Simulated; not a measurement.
# Phonons of TlCl (Pm-3m) against volume

Wanted: mode Grüneisen parameters of TlCl (Pm-3m).

Main program and level: unnamed code; DFT LDA, scalar-relativistic, plane waves, PAW; PAW set soft_1.

The database entry behind the starting cell differs from later determinations by our own check (0.1 to 0.3 % short, probably kX units), so it need not match the best structure at ambient conditions.

**1. Set-up**

It takes space group Pm-3m (No. 221, cubic). The conventional cell has a = 3.694 Å, b = 3.694 Å, c = 3.694 Å, α = 90.00°, β = 90.00°, γ = 90.00°. Nearest to Tl lie 8 Cl at 3.20 Å. Cl has 8 Tl at 3.20 Å nearest. Farther neighbours and most contacts between anions are not listed.

**2. The dispersion**

The cell comes from relaxations at this level that are not shown. Stability and thermal properties need the whole zone. Linear response on a 4×4×4 q mesh gives force constants as far as a supercell of that size would, and the tensors from the zone-centre run are typed in so that the long-range dipole term is interpolated apart.

input.yaml

```yaml
crystal:
  lattice:
    - [3.6940908888, 0.0, 0.0]
    - [0.0, 3.6940908888, 0.0]
    - [0.0, 0.0, 3.6940908888]
  atoms:
    - { symbol: Tl, position: [0.0, 0.0, 0.0] }
    - { symbol: Cl, position: [0.5, 0.5, 0.5] }
kpoints:
  mp_grid: { grid: [12, 12, 12] }
hamiltonian:
  xc: lda
  pseudopotentials: { kind: paw, paw: { folder: soft_1 }, xc_functional: pbe }
scf:
  occupations: { method: fixed }
output:
  eigenvalues: true
phonons:
  method: dfpt
  qmesh: [4, 4, 4]
  temperatures: { t_max: 1000, t_step: 50 }
  qpath:
    path:
      - [[0.0, 0.0, 0.0], [0.0, 0.5, 0.0], [0.5, 0.5, 0.0], [0.0, 0.0, 0.0], [0.5, 0.5, 0.5], [0.0, 0.5, 0.0]]
      - [[0.5, 0.5, 0.5], [0.5, 0.5, 0.0]]
    npoints: 10
  non_analytic_term:
    high_frequency_dielectric_tensor: [[6.3318, 0.0, 0.0], [0.0, 6.3318, 0.0], [0.0, 0.0, 6.3318]]
    born_effective_charges:
      - { species: Tl, tensor: [[2.1711, 0.0, 0.0], [0.0, 2.1711, 0.0], [0.0, 0.0, 2.1711]] }
      - { species: Cl, tensor: [[-2.1711, 0.0, 0.0], [0.0, -2.1711, 0.0], [0.0, 0.0, -2.1711]] }
    source: "zone-centre run at this cell"
```

The run is started by

```console
$ dft run input.yaml --threads 4 --pin off --max-ram 10240MiB --backend cpu --events-out ev --progress --plain --runs-dir out
```

Numbers of over 12 decimals in the logs are rounded to 6 here.

The log of the run:

```text
Engine: dft, aarch64-unknown-linux-gnu
Pseudopotentials: kind: paw
Pseudopotential: Tl, paw, valence charge 13, recommended cutoff 420 eV (normal), soft_1/Tl.paw
Pseudopotential: Cl, paw, valence charge 7, recommended cutoff 420 eV (normal), soft_1/Cl.paw
Functional definition: SPW92
  exchange = slater_x
  correlation = pw_c
Crystal: 2 atoms, lattice volume = 50.411 Å³
Basis set: ecut = 420 eV, 1021 PW (Γ), exchange–correlation on 50×50×50 points (8 copies of the dense FFT grid, shifted against one another)
Bands: 14, of which v1, the nominal top of the filled ones, is band 10 counted from 1 (9 counted from 0)
Symmetry: 48 space group operations
k-points: 84 of 1728
Non-local potential: Tl, projectors of the file, l = 0: 2, l = 1: 2, l = 2: 2, l = 3: 1
Non-local potential: Cl, projectors of the file, l = 0: 2, l = 1: 2, l = 2: 1
PAW form: soft (Blöchl's): semilocal exchange-correlation on the pseudo side does not see the compensation charge
PAW frozen core: Tl, regenerated for the run's functional, and the local potential with it (the file was generated under x = pbe(κ = 0.804, μ = 0.219515), c = pbe(β = 0.066725))
PAW frozen core: Cl, regenerated for the run's functional, and the local potential with it (the file was generated under x = pbe(κ = 0.804, μ = 0.219515), c = pbe(β = 0.066725))
PAW one-centre angular grid: Tl, 590 points (default); XC on 64 Gauss nodes
PAW one-centre angular grid: Cl, 110 points (default); XC on 64 Gauss nodes
Initial density: superposition of atomic densities (chi_scale 0.1, normalization cell, long waves kept (reshape's long-wave potential 0.00 eV rms))
Initial wavefunctions: pseudopotential atomic-orbital guess
Functional: x = slater, c = lda
SCF iter   1: F=—  HF=-12194.737954 eV  |F-HF|=—  |Δ(HF+E_count)|=         —  Δρ=4.48e-2  dr2=1.97e0  ethr=3.10e-3  ⟨swp⟩=4.1  Hψ=5653  notcnv=0  defer=124
preconditioner: auto → none  [insulator: Δε(μ)=0.875 eV  Ē_g=14.105 eV  n_scr=6 (ndim 8)  ℏωp=23.4 eV  f_vac=0.000  ε∞_Penn≈3.7]
SCF iter   2: F=—  HF=-12194.165123 eV  |F-HF|=—  |Δ(HF+E_count)|=   5.73e-1  Δρ=1.95e-2  dr2=2.91e-1  ethr=3.10e-3  ⟨swp⟩=3.0  Hψ=3152  notcnv=0  defer=136
SCF iter   3: F=—  HF=-12194.064977 eV  |F-HF|=—  |Δ(HF+E_count)|=   1.00e-1  Δρ=4.40e-3  dr2=6.38e-3  ethr=1.45e-3  ⟨swp⟩=2.2  Hψ=2329  notcnv=0  defer=165
SCF iter   4: F=—  HF=-12194.063635 eV  |F-HF|=—  |Δ(HF+E_count)|=   1.34e-3  Δρ=9.29e-4  dr2=3.74e-4  ethr=3.19e-5  ⟨swp⟩=2.1  Hψ=2175  notcnv=0  defer=162
SCF iter   5: F=—  HF=-12194.063589 eV  |F-HF|=—  |Δ(HF+E_count)|=   4.68e-5  Δρ=5.57e-5  dr2=2.19e-6  ethr=1.87e-6  ⟨swp⟩=2.6  Hψ=2018  notcnv=0  defer=162
SCF iter   6: F=—  HF=-12194.063581 eV  |F-HF|=—  |Δ(HF+E_count)|=   7.20e-6  Δρ=1.61e-5  dr2=1.53e-7  ethr=1.10e-8  ⟨swp⟩=2.0  Hψ=2010  notcnv=0  defer=64
SCF iter   7: F=—  HF=-12194.063581 eV  |F-HF|=—  |Δ(HF+E_count)|=   3.48e-8  Δρ=1.79e-6  dr2=2.75e-9  ethr=7.66e-10  ⟨swp⟩=2.7  Hψ=1878  notcnv=0  defer=62
SCF iter   8: F=—  HF=-12194.063581 eV  |F-HF|=—  |Δ(HF+E_count)|=   1.11e-9  Δρ=1.76e-7  dr2=2.81e-11  ethr=1.38e-11  ⟨swp⟩=2.0  Hψ=1570  notcnv=0  defer=62
SCF iter   9: F=-12194.063581 eV  HF=-12194.063581 eV  |F-HF|=5.46e-12  |Δ(HF+E_count)|=  1.09e-11  Δρ=2.90e-8  dr2=7.53e-13  ethr=1.00e-12  ⟨swp⟩=8.7  Hψ=7620  notcnv=0
SCF 1 converged in 9 iterations: F = -12194.063581 eV  dr2 = 7.53e-13
  greatest PAW one-centre occupation: 0.967 electrons in one spin orbital (limit 2), on the Tl atom at site 0 (counted from 0), in its partial waves of l = 2
NSCF: frozen V_eff on 84 k-points
NSCF: frozen V_eff on 196 k-points
DFPT response loops at q = (0, 0, 0) (fractional): preconditioner auto → none (the input reference at scf.mixing.eps_inf says where Resta's filter doesn't serve); β = 0.50; Broyden in place of MSR1
NSCF: frozen V_eff on 1176 k-points
DFPT response loops at q = (0, 0, 0.25) (fractional): preconditioner auto → Resta (q_TF=auto, 2.339 Å⁻¹)  ε∞=6.2 (no band partly filled); β = 1.00, the filter's whole step (`scf.mixing.beta` (0.50) is not read by the response loops at its default; to damp them type it under 1.00, their step now; it binds the ground state too); Broyden in place of MSR1
NSCF: frozen V_eff on 686 k-points
DFPT response loops at q = (0, 0, -0.5) (fractional): mixed as the last ones told, above
NSCF: frozen V_eff on 2016 k-points
DFPT response loops at q = (0, 0.25, 0.25) (fractional): mixed as the last ones told, above
NSCF: frozen V_eff on 1176 k-points
DFPT response loops at q = (0, 0.25, -0.5) (fractional): mixed as the last ones told, above
NSCF: frozen V_eff on 686 k-points
DFPT response loops at q = (0, -0.5, -0.5) (fractional): mixed as the last ones told, above
NSCF: frozen V_eff on 1872 k-points
DFPT response loops at q = (0.25, 0.25, 0.25) (fractional): mixed as the last ones told, above
NSCF: frozen V_eff on 2016 k-points
DFPT response loops at q = (0.25, 0.25, -0.5) (fractional): mixed as the last ones told, above
NSCF: frozen V_eff on 1176 k-points
DFPT response loops at q = (0.25, -0.5, -0.5) (fractional): mixed as the last ones told, above
NSCF: frozen V_eff on 392 k-points
DFPT response loops at q = (-0.5, -0.5, -0.5) (fractional): preconditioner auto → none (the input reference at scf.mixing.eps_inf says where Resta's filter doesn't serve); β = 0.50; Broyden in place of MSR1
SCF converged after 9 iterations
Free energy (F): -12194.063581 eV
Harris-Foulkes:  -12194.063581 eV  (|F-HF|=5.46e-12)
Internal energy: -12194.063581 eV  (E = F + TS)
E sigma→0 (E₀):  -12194.063581 eV
Fermi energy:    6.624362 eV
--- Per-component energies (eV) ---
  E_band       = -17.568874
  E_kinetic    = 418.521686
  E_local      = -1040.361431  (includes V_loc(G=0)·N_el)
  E_nonlocal   = 352.749573
  E_hartree    = 368.448388
  E_xc         = -292.159115
  E_vxc        = -241.525031  (∫ρ·V_xc dr)
  E_paw        = -10511.325863  (= ΣΔE_a)
  E_vpaw       = -243.850529  (= ΣTr[D̂ρ^β])
  E_aug_tail   = 0.000076  (compensation charges beyond the density's cutoff)
  E_ewald      = -1489.985946
  E_core_change = 0.049051  (= ΣΔE_core)
  E_smearing   = -0.000000  (= −TS)
  E_closure    = 0.000000  (closes the sum)
  Σ components = -12194.063581   (vs F -12194.063581, Δ=0.00e0)
--- Band table (eV; the first three rows and the last of 84) ---
  k-point 0: bands = [... 6 lower, 1.6211, 4.5515, 4.5515, 4.5515, 13.9059, 13.9059, 14.7007, 14.7007]
  k-point 1: bands = [... 6 lower, 1.5127, 4.5872, 4.5872, 4.6393, 13.3276, 13.9430, 14.5759, 14.5759]
  k-point 2: bands = [... 6 lower, 1.2368, 4.6868, 4.6868, 4.8832, 12.2009, 14.0502, 14.2412, 14.2412]
  k-point 83: bands = [... 6 lower, 4.0340, 4.0340, 4.0340, 4.4174, 8.4804, 8.4804, 8.4804, 19.8525]
--- Phonons (Γ-DFPT): 2 representative perturbations + reference (Σ response iterations 6) ---
  ASR residual: 1.156e-5 → 0.000e0 eV/Å²; symmetrization residual: 4.474e-7 eV/Å²
  ASR residual per site (eV/Å²): 1.16e-5 1.12e-5
  Γ frequencies (cm⁻¹): 0.00 0.00 0.00 64.07 64.07 64.07
--- Phonons (arbitrary-q DFPT): 10 irreducible q on the 4×4×4 mesh ---
  q = [0.0000, 0.0000, 0.0000] (star 1, of the zone-centre solve; hermiticity 1.96e-6, symmetrization 5.66e-12): -0.00 0.00 0.00 64.07 64.07 64.07
  q = [0.0000, 0.0000, 0.2500] (star 6, 4 solved perturbations in 1848 linear systems a pass and spin channel, the states on 588 of 1728 k-point pairs; hermiticity 1.74e-6, symmetrization 6.27e-13): 19.04 19.04 52.91 86.89 86.89 173.78
  q = [0.0000, 0.0000, -0.5000] (star 3, 4 solved perturbations in 1078 linear systems a pass and spin channel, the states on 343 of 1728 k-point pairs; hermiticity 4.95e-14, symmetrization 1.28e-12): 20.82 20.82 74.39 104.64 104.64 176.57
  q = [0.0000, 0.2500, 0.2500] (star 12, 4 solved perturbations in 3108 linear systems a pass and spin channel, the states on 1008 of 1728 k-point pairs; hermiticity 1.81e-6, symmetrization 3.27e-13): 18.75 32.86 59.48 86.08 91.24 154.85
  q = [0.0000, 0.2500, -0.5000] (star 12, 6 solved perturbations on 588 of 1728 k-point pairs; hermiticity 1.71e-6, symmetrization 1.12e-13): 17.40 38.60 59.01 96.20 106.95 144.79
  q = [0.0000, -0.5000, -0.5000] (star 3, 4 solved perturbations in 1078 linear systems a pass and spin channel, the states on 343 of 1728 k-point pairs; hermiticity 8.60e-6, symmetrization 2.02e-13): 12.92 42.67 42.67 86.04 98.60 98.60
  q = [0.2500, 0.2500, 0.2500] (star 8, 2 solved perturbations on 936 of 1728 k-point pairs; hermiticity 1.66e-6, symmetrization 2.12e-12): 36.59 36.59 54.77 111.95 111.95 130.68
  q = [0.2500, 0.2500, -0.5000] (star 12, 4 solved perturbations in 3108 linear systems a pass and spin channel, the states on 1008 of 1728 k-point pairs; hermiticity 4.02e-6, symmetrization 1.38e-13): 37.02 38.35 53.74 93.74 131.98 132.23
  q = [0.2500, -0.5000, -0.5000] (star 6, 4 solved perturbations in 1848 linear systems a pass and spin channel, the states on 588 of 1728 k-point pairs; hermiticity 9.53e-6, symmetrization 6.52e-13): 36.62 47.27 47.27 126.26 127.68 127.68
  q = [-0.5000, -0.5000, -0.5000] (star 1, 2 solved perturbations on 196 of 1728 k-point pairs; hermiticity 9.49e-14, symmetrization 5.86e-12): 48.17 48.17 48.17 149.08 149.08 149.08
  sum rule: each row above includes the acoustic sum rule's correction from the zone centre's row sums; it moved no ω² by more than (0.29 cm⁻¹)²
  mesh force constants: q→R imaginary residual 1.58e-18; ASR residual 1.156e-5 → 0.000e0 eV/Å²; symmetrization residual 1.110e-15 eV/Å²
  interpolated dispersion: 63 rows × 6 modes
  density of states and harmonic sums: on the 20×20×20 q-mesh, interpolated from the force constants of a 4×4×4 supercell (with the dipole–dipole term of supplied tensors)
  largest difference from the sums on the solved wave vectors: F 1.04e-2 eV, S 1.44e-5 and C_V 4.00e-6 eV/K
  zero-point energy: 0.028964 eV/cell   skipped modes (ω ≤ 0): 3   left out of the sums: 6.25e-5 of the cell's modes: C_V's classical limit lies that fraction below 3 k_B per atom; for a crystal, a wire or a layer, F and S can be off by more, and a phonons.interpolated_qmesh denser along its periods is the remedy for the sampling
```

The job ended after 3.5 min (4 threads of Arm Neoverse V2, shared host; peak memory 1.7 GiB; 14 min of CPU time).

Reading the cycles: dr2 is the Hartree energy of the density residual (eV), the measure of convergence; HF is the Harris–Foulkes estimate of the energy, which meets the free energy F at convergence.

This step gave:

* gap on the k-mesh: 1.576 eV
* volume per atom: 25.21 Å³
* sum-rule residual before enforcement: 1.16e-5 eV/Å²
* lowest frequency on the path: 0 cm⁻¹
* point group: m-3m
* highest frequency on the path or at a solved wavevector: 176.6 cm⁻¹
* mean frequency: 77.9 cm⁻¹
* Debye temperature (second moment): 166 K
* logarithmic mean frequency: 64.2 cm⁻¹
* highest optical mode at the zone centre (no LO-TO term): 64.07 cm⁻¹
* lowest optical zone-centre mode: 64.07 cm⁻¹
* lowest mode on the q mesh (acoustic modes at Γ apart): 12.92 cm⁻¹
* zero-point energy per atom: 14.48 meV
* heat capacity at 300 K: 24.57 J/(mol atoms K)
* vibrational entropy at 300 K: 54.53 J/(mol atoms K)

Frequencies (cm⁻¹) solved at each irreducible wavevector; negative means imaginary. Frequencies by wavevector, by row:

```
q in reciprocal lattice units  star  mode 1  mode 2  mode 3  mode 4  mode 5  mode 6
                        0 0 0     1       0       0       0    64.1    64.1    64.1
                     0 0 0.25     6      19      19    52.9    86.9    86.9   173.8
                     0 0 -0.5     3    20.8    20.8    74.4   104.6   104.6   176.6
                  0 0.25 0.25    12    18.8    32.9    59.5    86.1    91.2   154.8
                  0 0.25 -0.5    12    17.4    38.6      59    96.2     107   144.8
                  0 -0.5 -0.5     3    12.9    42.7    42.7      86    98.6    98.6
               0.25 0.25 0.25     8    36.6    36.6    54.8     112     112   130.7
               0.25 0.25 -0.5    12      37    38.4    53.7    93.7     132   132.2
               0.25 -0.5 -0.5     6    36.6    47.3    47.3   126.3   127.7   127.7
               -0.5 -0.5 -0.5     1    48.2    48.2    48.2   149.1   149.1   149.1
```

Symmetry leaves 10 wavevectors to solve. The lowest mode among them, the acoustic zeros apart, lies at q = (0, -0.5, -0.5) and is real, 12.9 cm⁻¹.

**3. Relaxing at another volume, volume ratio 0.97**

The volume is scaled by 0.97 and held; symmetry leaves nothing to relax, so this is a single point. The modes can then be followed against volume.

input.yaml, the sections that differ from step 2:

```yaml
crystal:
  lattice:
    - [3.6567742881, 0.0, 0.0]
    - [0.0, 3.6567742881, 0.0]
    - [0.0, 0.0, 3.6567742881]
  atoms:
    - { symbol: Tl, position: [0.0, 0.0, 0.0] }
    - { symbol: Cl, position: [0.5, 0.5, 0.5] }
output:
  forces: true
  stress: true
  eigenvalues: true
# kpoints, hamiltonian, scf: as in step 2
# phonons: removed
```

The log of the run:

```text
[...]
Crystal: 2 atoms, lattice volume = 48.898 Å³
Basis set: ecut = 420 eV, 949 PW (Γ)
Bands: 14, of which v1, the nominal top of the filled ones, is band 10 counted from 1 (9 counted from 0)
Symmetry: 48 space group operations
[...]
k-points: 84 of 1728
[...]
P = ⅓ Tr σ = 1.2327 GPa (12.327 kbar)
--- Band table (eV; the first three rows and the last of 84) ---
  k-point 0: bands = [... 6 lower, 2.0272, 4.8763, 4.8763, 4.8763, 14.2980, 14.2980, 15.3098, 15.3098]
  k-point 1: bands = [... 6 lower, 1.9025, 4.9144, 4.9144, 4.9775, 13.8065, 14.3329, 15.1716, 15.1716]
  k-point 2: bands = [... 6 lower, 1.5905, 5.0208, 5.0208, 5.2506, 12.7145, 14.4343, 14.8040, 14.8040]
  k-point 83: bands = [... 6 lower, 4.3584, 4.3584, 4.3584, 4.9275, 8.8235, 8.8235, 8.8235, 20.5249]
[key lines of the parts left out:]
SCF converged after 7 iterations
Free energy (F): -12194.057961 eV
Fermi energy:    7.120873 eV
```

The job ended after 0.93 s (4 threads; peak memory 0.34 GiB; 3.1 s of CPU time).

This step gave:

| Quantity | Value |
| --- | --- |
| pressure | 1.233 GPa |
| gap on the k-mesh | 1.487 eV |
| volume per atom | 24.45 Å³ |
| direct gap on mesh | 1.487 eV |

At this level the gap is 1.49 eV on the k-mesh of the self-consistent run, which can miss the band edges.

(Part 1 of 2 ends here.)

[Logs are printed without paths, hosts, clocks, repeated set-up lines and the standing remarks that a program may print on its own settings, such as how far it seeks lower states.]

[Hosts, paths, dates, database ids (printed as entryN), source tags and the programs' standing remarks are cut or masked in the printed files.]
